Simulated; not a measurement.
# TlBi2 (P6/mmm): phonons and vibrational spectra

Wanted: phonon frequencies of TlBi2 (P6/mmm) and what follows from them.

Method: DFT PBEsol, scalar-relativistic, plane waves, PAW; PAW set soft_1.

## (1) The structure

It takes space group P6/mmm (No. 191, hexagonal). Conventional cell: a = 5.709 Å, b = 5.709 Å, c = 3.394 Å, α = 90.00°, β = 90.00°, γ = 120.00°. Tl has 2 Tl at 3.39 Å and 12 Bi at 3.71 Å nearest. Bi has 5 Bi at 3.30 to 3.39 Å and 6 Tl at 3.71 Å nearest. Farther neighbours are not listed.

## (2) Relaxation

Harmonic phonons are second derivatives at a point where the forces vanish, and they are wanted at zero stress, so atoms and cell are relaxed first.

File input.yaml:

```yaml
crystal:
  lattice:
    - [5.7086645028, 0.0, 0.0]
    - [-2.8543322514, 4.9438484811, 0.0]
    - [0.0, 0.0, 3.39375558]
  atoms:
    - { symbol: Tl, position: [0.0, 0.0, 0.0] }
    - { symbol: Bi, position: [0.66666667, 0.33333333, 0.5] }
    - { symbol: Bi, position: [0.33333333, 0.66666667, 0.5] }
kpoints:
  mp_grid: { grid: [12, 12, 16] }
hamiltonian:
  xc: pbesol
  pseudopotentials: { kind: paw, paw: { folder: soft_1 }, xc_functional: pbe }
scf:
  occupations: { method: gaussian, width: 0.1 }
output:
  forces: true
  stress: true
  eigenvalues: true
relax:
  adjacent_minimum: "off"
  f_tol: 0.005
  max_steps: 80
  cell: { stress_tol: 0.05 }
```

On the command line:

```bash
dft run input.yaml --threads 4 --pin off --max-ram 8192MiB --backend cpu --events-out ev --progress --plain --runs-dir out
```

Numbers of over 12 decimals in the logs are rounded to 6 here.

The log of the run:

```text
Engine: dft, aarch64-unknown-linux-gnu
Pseudopotentials: kind: paw
Pseudopotential: Tl, paw, valence charge 13, recommended cutoff 420 eV (normal), soft_1/Tl.paw
Pseudopotential: Bi, paw, valence charge 15, recommended cutoff 420 eV (normal), soft_1/Bi.paw
Functional definition: PBEsol
  exchange = pbesol_x
  correlation = pbesol_c
Crystal: 3 atoms, lattice volume = 95.781 Å³
Basis set: ecut = 420 eV, 1883 PW (Γ), exchange–correlation on 80×80×48 points (8 copies of the dense FFT grid, shifted against one another)
Bands: 26, of which v1, the nominal top of the filled ones, is band 22 counted from 1 (21 counted from 0)
Symmetry: 24 space group operations
Space group: P6/mmm (ITA 191), of the structure as read, at distance tolerance 4.6e-5 Å
k-points: 171 of 2304
Non-local potential: Tl, projectors of the file, l = 0: 2, l = 1: 2, l = 2: 2, l = 3: 1
Non-local potential: Bi, projectors of the file, l = 0: 2, l = 1: 2, l = 2: 2, l = 3: 1
PAW form: soft (Blöchl's): semilocal exchange-correlation on the pseudo side does not see the compensation charge
PAW frozen core: Tl, regenerated for the run's functional, and the local potential with it (the file was generated under x = pbe(κ = 0.804, μ = 0.219515), c = pbe(β = 0.066725))
PAW frozen core: Bi, regenerated for the run's functional, and the local potential with it (the file was generated under x = pbe(κ = 0.804, μ = 0.219515), c = pbe(β = 0.066725))
PAW one-centre angular grid: Tl, 590 points (default); XC on 64 Gauss nodes
PAW one-centre angular grid: Bi, 590 points (default); XC on 64 Gauss nodes
Initial density: superposition of atomic densities (chi_scale 0.1, normalization cell, long waves kept (reshape's long-wave potential 0.00 eV rms))
Initial wavefunctions: pseudopotential atomic-orbital guess
Functional: x = pbesol(κ = 0.804, μ = 0.123457), c = pbesol(β = 0.046)
SCF iter   1: F=—  HF=-35787.019338 eV  |F-HF|=—  |Δ(HF+E_count)|=         —  Δρ=1.80e-2  dr2=1.05e0  ethr=3.10e-3  ⟨swp⟩=6.3  Hψ=19578  notcnv=0
preconditioner: auto → Kerker (q_TF=auto, 2.387 Å⁻¹)  [metal: Δε(μ)=0.015 eV  Ē_g=17.119 eV  σ=0.100 eV  W_gap=0.08  n_scr=26 (ndim 8)  ℏωp=24.9 eV  f_vac=0.000  D(μ)=2.15/eV (n_scr^D=8)]
SCF iter   2: F=—  HF=-35786.798945 eV  |F-HF|=—  |Δ(HF+E_count)|=   2.20e-1  Δρ=1.04e-2  dr2=3.95e-1  ethr=2.45e-3  ⟨swp⟩=2.1  Hψ=6407  notcnv=0  defer=60
SCF iter   3: F=—  HF=-35786.672817 eV  |F-HF|=—  |Δ(HF+E_count)|=   1.26e-1  Δρ=1.93e-3  dr2=1.35e-2  ethr=9.20e-4  ⟨swp⟩=3.3  Hψ=7155  notcnv=0  defer=61
SCF iter   4: F=—  HF=-35786.668972 eV  |F-HF|=—  |Δ(HF+E_count)|=   3.84e-3  Δρ=4.21e-4  dr2=3.24e-4  ethr=3.15e-5  ⟨swp⟩=2.1  Hψ=6321  notcnv=0  defer=53
SCF iter   5: F=—  HF=-35786.668922 eV  |F-HF|=—  |Δ(HF+E_count)|=   5.09e-5  Δρ=1.66e-4  dr2=4.42e-5  ethr=7.53e-7  ⟨swp⟩=2.0  Hψ=5139  notcnv=0  defer=53
[...]
relax step   3: F+E_penalty+E_count = -35786.69513916 eV  Δ(F+E_penalty+E_count) = -5.774e-4 eV  max|allowed force component| = 1.419e-16 eV/Å  Δτ_max = 0.0000 Å  P = -0.023 GPa  Ω = 91.801 Å³  energy of the carried Pulay correction = +2.911e-4 eV  (4 SCF iters, dr2 threshold 3.00e-7 eV, accepted)
Initial wavefunctions: pseudopotential atomic-orbital guess (no wavefunctions were taken with the density)
iter 1 solved again at ethr=1.18e-7 eV; its pass at ethr=3.10e-3 eV (dr2=5.08e-5 eV) is discarded
SCF iter   1: F=—  HF=-35786.694860 eV  |F-HF|=—  |Δ(HF+E_count)|=         —  Δρ=3.15e-5  dr2=1.91e-7  ethr=1.18e-7  ⟨swp⟩=3.1  Hψ=34073  notcnv=0
preconditioner: auto → Kerker (q_TF=auto, 2.404 Å⁻¹)  [metal: Δε(μ)=0.009 eV  Ē_g=17.483 eV  σ=0.100 eV  W_gap=0.05  n_scr=26 (ndim 8)  ℏωp=25.4 eV  f_vac=0.000  D(μ)=1.81/eV (n_scr^D=8)]
SCF iter   2: F=—  HF=-35786.694863 eV  |F-HF|=—  |Δ(HF+E_count)|=   2.89e-6  Δρ=1.70e-5  dr2=6.95e-8  ethr=4.45e-10  ⟨swp⟩=2.5  Hψ=8033  notcnv=0
SCF iter   3: F=—  HF=-35786.694863 eV  |F-HF|=—  |Δ(HF+E_count)|=   2.86e-8  Δρ=2.13e-6  dr2=5.99e-9  ethr=1.62e-10  ⟨swp⟩=2.2  Hψ=8056  notcnv=0
SCF iter   4: F=—  HF=-35786.694863 eV  |F-HF|=—  |Δ(HF+E_count)|=   1.34e-9  Δρ=6.42e-7  dr2=7.20e-10  ethr=1.39e-11  ⟨swp⟩=2.3  Hψ=6818  notcnv=0
SCF iter   5: F=-35786.694863 eV  HF=-35786.694863 eV  |F-HF|=1.46e-11  |Δ(HF+E_count)|=  7.28e-11  Δρ=9.94e-8  dr2=1.20e-11  ethr=1.00e-12  ⟨swp⟩=4.5  Hψ=21804  notcnv=0
SCF 4 converged in 5 iterations: F = -35786.694863 eV  dr2 = 1.20e-11
relax step   4: F+E_penalty+E_count = -35786.69486311 eV  Δ(F+E_penalty+E_count) = +2.760e-4 eV  max|allowed force component| = 1.604e-16 eV/Å  Δτ_max = 0.0000 Å  P = -0.024 GPa  Ω = 91.801 Å³  stress off target by 4.03e-2 GPa  SCF on the basis re-selected at this cell (its energy is not comparable with the rows above)  (5 SCF iters)
basis re-selected at this cell: Δ(F+E_penalty+E_count) = +2.760e-4 eV, ΔP = -0.001 GPa vs the last step (what re-selecting the basis moved, of the pressure what is left beyond the Pulay correction that the steps carried, after the strain that the cell walked since its last selection, with what the two solves' SCF thresholds leave and, on support functions, any second-order correction that the steps lacked; it is no m [...]
SCF converged after 5 iterations
Free energy (F): -35786.694863 eV
Harris-Foulkes:  -35786.694863 eV  (|F-HF|=1.46e-11)
Internal energy: -35786.685824 eV  (E = F + TS)
E sigma→0 (E₀):  -35786.690344 eV
Entropy (-TS):   -0.009039 eV (-3.013 meV/atom)
Fermi energy:    11.117083 eV
--- Per-component energies (eV) ---
  E_band       = -164.107799
  E_kinetic    = 774.726813
  E_local      = -3260.777248  (includes V_loc(G=0)·N_el)
  E_nonlocal   = 1137.705633
  E_hartree    = 1200.543759
  E_xc         = -486.407258
  E_vxc        = -386.633093  (∫ρ·V_xc dr)
  E_paw        = -31055.567703  (= ΣΔE_a)
  E_vpaw       = -830.217717  (= ΣTr[D̂ρ^β])
  E_aug_tail   = 0.000361  (compensation charges beyond the density's cutoff)
  E_ewald      = -4097.128101
  E_core_change = 0.217921  (= ΣΔE_core)
  E_smearing   = -0.009039  (= −TS)
  E_closure    = -0.000000  (closes the sum)
  Σ components = -35786.694863   (vs F -35786.694863, Δ=0.00e0)
--- Forces (eV/Å), atoms counted from 1 ---
  atom   1  Tl     0.00000000     0.00000000    -0.00000000
  atom   2  Bi    -0.00000000    -0.00000000     0.00000000
  atom   3  Bi     0.00000000     0.00000000    -0.00000000
  max |Σ_I F_I| component: 1.85e-17 eV/Å
--- Stress (GPa, compression-positive) ---
       -0.040302       0.000000      -0.000000
        0.000000      -0.040302      -0.000000
       -0.000000      -0.000000       0.008316
  P = ⅓ Tr σ = -0.0241 GPa (-0.241 kbar)
--- Band table (eV; the first three rows and the last of 171) ---
  k-point 0: bands = [... 18 lower, 7.8580, 7.8580, 9.1438, 9.1438, 13.2960, 16.7187, 17.6506, 18.0371]
  k-point 1: bands = [... 18 lower, 7.8999, 7.8999, 9.2083, 9.2083, 12.7496, 16.1750, 17.9959, 17.9959]
  k-point 2: bands = [... 18 lower, 8.0230, 8.0230, 9.4001, 9.4001, 11.6329, 14.9812, 17.8057, 17.8057]
  k-point 170: bands = [... 18 lower, 7.2402, 7.3453, 7.3453, 11.7244, 11.7244, 12.4361, 14.3839, 14.3839]
--- Relaxed structure (3 steps of the walk, 3 accepted, 1 SCFs on fresh bases) ---
  F+E_penalty+E_count = -35786.69486311 eV   max|allowed force component| = 1.604e-16 eV/Å   (the final SCF, on the basis selected at the relaxed cell)
  cell:  # Å, volume = 91.8013 Å³
    - [5.612990, 0.0, 0.0]
    - [-2.806495, 4.860992, 0.0]
    - [0.0, 0.0, 3.364569]
  atoms:
    - { symbol: Tl, position: [0, 0, 0.0] }
    - { symbol: Bi, position: [0.666667, 0.333333, 0.500000] }
    - { symbol: Bi, position: [0.333333, 0.666667, 0.500000] }
```

It took 18 s on 4 threads of Arm Neoverse V2, shared host; peak memory 0.64 GiB.

The steps of the relaxation:

| step | energy less that of the first step (eV) | largest force component (eV/Å) | pressure (GPa) | volume (Å³) |
| --- | --- | --- | --- | --- |
| 1 | 0.0000 | 0.0000 | -1.88 | 95.78 |
| 2 | -0.0256 | 0.0000 | 0.32 | 91.15 |
| 3 | -0.0262 | 0.0000 | -0.02 | 91.80 |
| 4* | -0.0259 | 0.0000 | -0.02 | 91.80 |

Relaxation steps marked * repeat the geometry before them on a plane-wave basis chosen anew for their cell, so energy and pressure can jump there.

Forces are held to the 24 operations that the run works with; a distortion that breaks them can't arise in this run.

| conventional cell, symmetrised | before | after | change |
| --- | --- | --- | --- |
| a (Å) | 5.709 | 5.613 | -1.7 % |
| b (Å) | 5.709 | 5.613 | -1.7 % |
| c (Å) | 3.394 | 3.365 | -0.9 % |
| volume (Å³/atom) | 31.93 | 30.60 | -4.2 % |

The relaxed structure:

```
Tl Bi
1.0
     5.61299    0.00000    0.00000
    -2.80650    4.86099    0.00000
     0.00000    0.00000    3.36457
Tl Bi
1 2
Direct
  0.00000 0.00000 0.00000
  0.66667 0.33333 0.50000
  0.33333 0.66667 0.50000
```

Numbers from this step:

| Item | Value |
| --- | --- |
| pressure | -0.02410 GPa |
| volume per atom | 30.60 Å³ |
| gap on the k-mesh | 0 eV |

In this step the volume went from 31.93 to 30.60 Å³/atom.

## (3) Tight relaxation

Phonons need a cell at rest on their own settings, so the relaxation is repeated with tight tolerances on forces and stress, using the mesh and the filling of the phonon run that follows.

input.yaml, the sections that differ from step 2:

```yaml
crystal:
  lattice:
    - [5.6129904495, 0.0, 0.0]
    - [-2.8064952248, 4.8609923205, 0.0]
    - [0.0, 0.0, 3.364568687]
  atoms:
    - { symbol: Tl, position: [0.0, 0.0, 0.0] }
    - { symbol: Bi, position: [0.6666666667, 0.3333333333, 0.5] }
    - { symbol: Bi, position: [0.3333333333, 0.6666666667, 0.5] }
scf:
  occupations: { method: methfessel_paxton, width: 0.2 }
relax:
  adjacent_minimum: "off"
  f_tol: 0.001
  max_steps: 60
  cell: { stress_tol: 0.01 }
# kpoints, hamiltonian, output: as in step 2
```

The log of the run:

```text
[...]
Crystal: 3 atoms, lattice volume = 91.801 Å³
Basis set: ecut = 420 eV, 1811 PW (Γ), exchange–correlation on 80×80×48 points (8 copies of the dense FFT grid, shifted against one another)
Bands: 26, of which v1, the nominal top of the filled ones, is band 22 counted from 1 (21 counted from 0)
Symmetry: 24 space group operations
[...]
k-points: 171 of 2304
[...]
--- Relaxed structure (3 steps of the walk, 3 accepted, 1 SCFs on fresh bases) ---
[...]
cell:  # Å, volume = 91.7312 Å³
    - [5.610183, 2.8853139801709636e-11, 0.0]
    - [-2.805091, 4.858561, 0.0]
    - [0.0, 0.0, 3.365368]
  atoms:
    - { symbol: Tl, position: [0, 0, 0.0] }
    - { symbol: Bi, position: [0.666667, 0.333333, 0.500000] }
    - { symbol: Bi, position: [0.333333, 0.666667, 0.500000] }
[key lines of the parts left out:]
SCF converged after 4 iterations
Free energy (F): -35786.691759 eV
Fermi energy:    11.132149 eV
P = ⅓ Tr σ = -0.0000 GPa (-0.000 kbar)
```

It took 16 s on 4 threads; peak memory 0.62 GiB; 64 s of CPU time.

Little changed from the start: no atom moved by 0.005 Å and no cell edge by 0.1 %.

This step gave:

| Item | Value |
| --- | --- |
| pressure | -1.18e-5 GPa |
| volume per atom | 30.58 Å³ |

The forces vanish by symmetry and the pressure is 0.000 GPa, within the tolerances set. The cell now holds 30.58 Å³/atom.

## (4) Modes at Γ

The zone centre comes first: it holds the modes that light can see, as far as symmetry allows. No field response is asked, since the mesh shows no gap.

input.yaml, the sections that differ from step 3:

```yaml
crystal:
  lattice:
    - [5.6101827005, 0.0, 0.0]
    - [-2.8050913503, 4.8585607385, 0.0]
    - [0.0, 0.0, 3.3653677727]
  atoms:
    - { symbol: Tl, position: [0.0, 0.0, 0.0] }
    - { symbol: Bi, position: [0.6666666667, 0.3333333333, 0.5] }
    - { symbol: Bi, position: [0.3333333333, 0.6666666667, 0.5] }
output:
  eigenvalues: true
phonons:
  method: dfpt
# kpoints, hamiltonian, scf: as in step 3
# relax: removed
```

The log of the run:

```text
zone centre: on kpoints.mp_grid the ground state, and the responses unless they are solved on pairs of k-points, stand on 387 of the mesh's 2304 k-points, reduced under 4 symmetry operations, with k and −k counted as one. Each operation leaves every solved displacement unchanged or reverses it
[...]
Crystal: 3 atoms, lattice volume = 91.731 Å³
Basis set: ecut = 420 eV, 1811 PW (Γ), exchange–correlation on 80×80×48 points (8 copies of the dense FFT grid, shifted against one another)
Bands: 26, of which v1, the nominal top of the filled ones, is band 22 counted from 1 (21 counted from 0)
Symmetry: 24 space group operations
k-points: 387 of 2304 (irreducible under 4 space group operations, time reversal used)
[...]
SCF iter   1: F=—  HF=-35787.030707 eV  |F-HF|=—  |Δ(HF+E_count)|=         —  Δρ=1.81e-2  dr2=9.94e-1  ethr=3.10e-3  ⟨swp⟩=6.0  Hψ=43148  notcnv=0
[...]
SCF iter  10: F=-35786.691759 eV  HF=-35786.691759 eV  |F-HF|=7.28e-12  |Δ(HF+E_count)|=  1.46e-11  S|Δr|=    0.00e0  Δρ=7.36e-8  dr2=6.62e-12  ethr=1.00e-12  ⟨swp⟩=6.8  Hψ=44728  notcnv=0
SCF 1 converged in 10 iterations: F = -35786.691759 eV  dr2 = 6.62e-12
[...]
DFPT response loops at Γ: preconditioner auto → Kerker (q_TF=auto, 2.405 Å⁻¹) (partly filled bands, converged f_vac=0.000); β = 1.00, the filter's whole step (`scf.mixing.beta` (0.50) is not read by the response loops under this deck's `scf.mixing.preconditioner`; to damp them name `kerker` or `kerker_dos`, under which they read `scf.mixing.beta`, and type it under 1.00, their step now; both keys bind the ground state too); Broyden in place of MSR1
SCF converged after 10 iterations
[...]
Free energy (F): -35786.691759 eV
[...]
Internal energy: -35786.689759 eV  (E = F + TS)
E sigma→0 (E₀):  -35786.691259 eV
Entropy (-TS):   -0.002000 eV (-0.667 meV/atom)
Fermi energy:    11.132149 eV
[...]
--- Band table (eV; the first three rows and the last of 387) ---
  k-point 0: bands = [... 18 lower, 7.8682, 7.8682, 9.1556, 9.1556, 13.2967, 16.7276, 17.6532, 18.0619]
  k-point 1: bands = [... 18 lower, 7.9100, 7.9100, 9.2201, 9.2201, 12.7514, 16.1844, 18.0199, 18.0199]
  k-point 2: bands = [... 18 lower, 8.0329, 8.0329, 9.4118, 9.4118, 11.6364, 14.9915, 17.8267, 17.8267]
  k-point 386: bands = [... 18 lower, 7.4121, 7.5448, 7.9607, 10.8388, 11.2707, 13.5680, 13.8640, 14.4112]
--- Phonons (Γ-DFPT): 4 representative perturbations + reference, on 387 of 2304 k-points (Σ response iterations 11) ---
  k mesh reduced under 4 symmetry operations, with k and −k counted as one. Each operation leaves every solved displacement unchanged or reverses it
  ASR residual: 3.809e-4 → 0.000e0 eV/Å²; symmetrization residual: 1.990e-4 eV/Å²
  ASR residual per site (eV/Å²): 3.81e-4 2.18e-4 2.18e-4
  Γ frequencies (cm⁻¹): 0.00 0.00 0.00 25.80 34.92 52.42 52.42 75.80 75.80
  non-analytic LO–TO correction: not included (Born effective charges unavailable; polar crystals: no LO–TO splitting at Γ)
```

It took 88 s on 4 threads; peak memory 2.8 GiB; 5.6 min of CPU time.

In the SCF lines HF is the Harris–Foulkes energy and dr2 the Hartree energy of the density residual, in eV; the loop may stop once dr2 is under the threshold and the program's other checks hold. Hψ counts applications of the Hamiltonian.

This step gave:

```
sum-rule residual before enforcement                    : 3.81e-4 eV/Å²
point group                                             : 6/mmm
highest optical mode at the zone centre (no LO-TO term) : 75.8 cm⁻¹
lowest optical zone-centre mode                         : 25.8 cm⁻¹
```

Patterns of degenerate modes are one choice out of their space. The modes at Γ (shares of kinetic energy by element, %):

| mode | frequency (cm⁻¹) | symmetry | Tl % | Bi % |
| --- | --- | --- | --- | --- |
| 1 | 0.0 | acoustic | 33 | 67 |
| 2 | 0.0 | acoustic | 33 | 67 |
| 3 | 0.0 | acoustic | 33 | 67 |
| 4 | 25.8 | B1g | 0 | 100 |
| 5 | 34.9 | A2u | 67 | 33 |
| 6 | 52.4 | E1u | 67 | 33 |
| 7 | 52.4 | E1u | 67 | 33 |
| 8 | 75.8 | E2g | 0 | 100 |
| 9 | 75.8 | E2g | 0 | 100 |

Displacements in mode 4 (25.8 cm⁻¹), the largest set to 1:
```
Tl1  0.00  0.00  0.00
Bi2  0.00  0.00 -1.00
Bi3  0.00  0.00  1.00
```

Displacements in mode 7 (52.4 cm⁻¹), the largest set to 1:
```
Tl1  1.00  0.00  0.00
Bi2 -0.49  0.00  0.00
Bi3 -0.49  0.00  0.00
```

Before it was imposed, the acoustic sum rule was missed by 3.8e-4 eV/Å². Small misses are needed for a sound result but don't prove that mesh and cutoff are converged. The lowest optical mode is real, 25.8 cm⁻¹.

[end of part 1 of 2]

[Logs are printed without paths, hosts, clocks, repeated set-up lines and the standing remarks that a program may print on its own settings, such as how far it seeks lower states.]

[Hosts, paths, dates, database ids (printed as entryN), source tags and the programs' standing remarks are cut or masked in the printed files.]
